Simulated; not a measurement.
Consider GdCo3B2, space group P6/mmm.

Symmetry: P6/mmm, No. 191, hexagonal system. Conventional cell: a = 5.059 Å, b = 5.059 Å, c = 3.019 Å, α = 90.00°, β = 90.00°, γ = 120.00°. Gd has 6 B at 2.92 Å and 12 Co at 2.95 Å and 2 Gd at 3.02 Å nearest. Nearest to Co lie 4 B at 2.10 Å and 4 Co at 2.53 Å and 4 Gd at 2.95 Å. B has 6 Co at 2.10 Å and 3 B at 2.92 Å and 3 Gd at 2.92 Å nearest. Farther neighbours are not listed.

```yaml
crystal:
  lattice:
    - [5.05900, 0.00000, 0.00000]
    - [-2.52950, 4.38122, 0.00000]
    - [0.00000, 0.00000, 3.01900]
  atoms:
    - { symbol: Gd, position: [0.00000, 0.00000, 0.00000] }
    - { symbol: Co, position: [0.50000, 0.00000, 0.50000] }
    - { symbol: Co, position: [0.50000, 0.50000, 0.50000] }
    - { symbol: Co, position: [0.00000, 0.50000, 0.50000] }
    - { symbol: B, position: [0.33333, 0.66667, 0.00000] }
    - { symbol: B, position: [0.66667, 0.33333, 0.00000] }
```

Computed with an electronic-structure code: PBEsol with U = 6 eV on Gd f; plane-wave spin-polarised DFT, collinear, default PAW files, self-consistent single point. Settings: cutoff 420 eV, 8×8×12 k-mesh, Fermi-Dirac occupations, smearing width 0.05 eV, initial order ferri ++--, supercell matrix ([1, 0, 0], [0, 1, 0], [0, 0, 1]), start orbitals atoms, PAW set soft 2, starting moments 7 2 -2 -2 0 0 μB. The run is spin-polarised. Functional: PBEsol with U = 6 eV on Gd f. The cell is a database entry; whether it is the phase that this substance takes at low temperature was not checked, so the results belong to this structure alone. The 4f shell is half filled, so it carries no orbital moment to first order.

Question: Predict the site moment.

By Hund's rule a half-filled 4f shell holds seven parallel spins, so Gd carries about 7 μB. The site moments add up to 6.78 μB, near the cell's 6.96 μB; the rest lies between the atoms. Symmetry leaves 3 kinds of site among the 6 atoms, and equivalent atoms carry values of equal size. Of the site moment by atom, the largest in size is 7.06 μB, on Gd1.

Site moment by atom:

```csv
atom,site moment (μB)
Gd1,7.06
Co2,-0.09
Co3,-0.09
Co4,-0.09
B5,0.00
B6,0.00
```

Cost of the run (SCF, PBEsol+U, spin-polarised, GdCo3B2, 6 atoms, k-mesh 8×8×12, cutoff 420 eV): 56 s of wall time on 4 threads of Arm Neoverse V2, shared host.

[Logs and program files are shortened in this print: banners, set-up blocks, solver, clock and traceback lines can be left out without a mark of their own.]

[Logs are printed without paths, hosts, clocks, repeated set-up lines and the standing remarks that a program may print on its own settings, such as how far it seeks lower states.]

[Hosts, paths, dates, database ids (printed as entryN), source tags and the programs' standing remarks are cut or masked in the printed files.]

[Where a cell is said to come from a database of computed structures, the database is the Materials Project.]
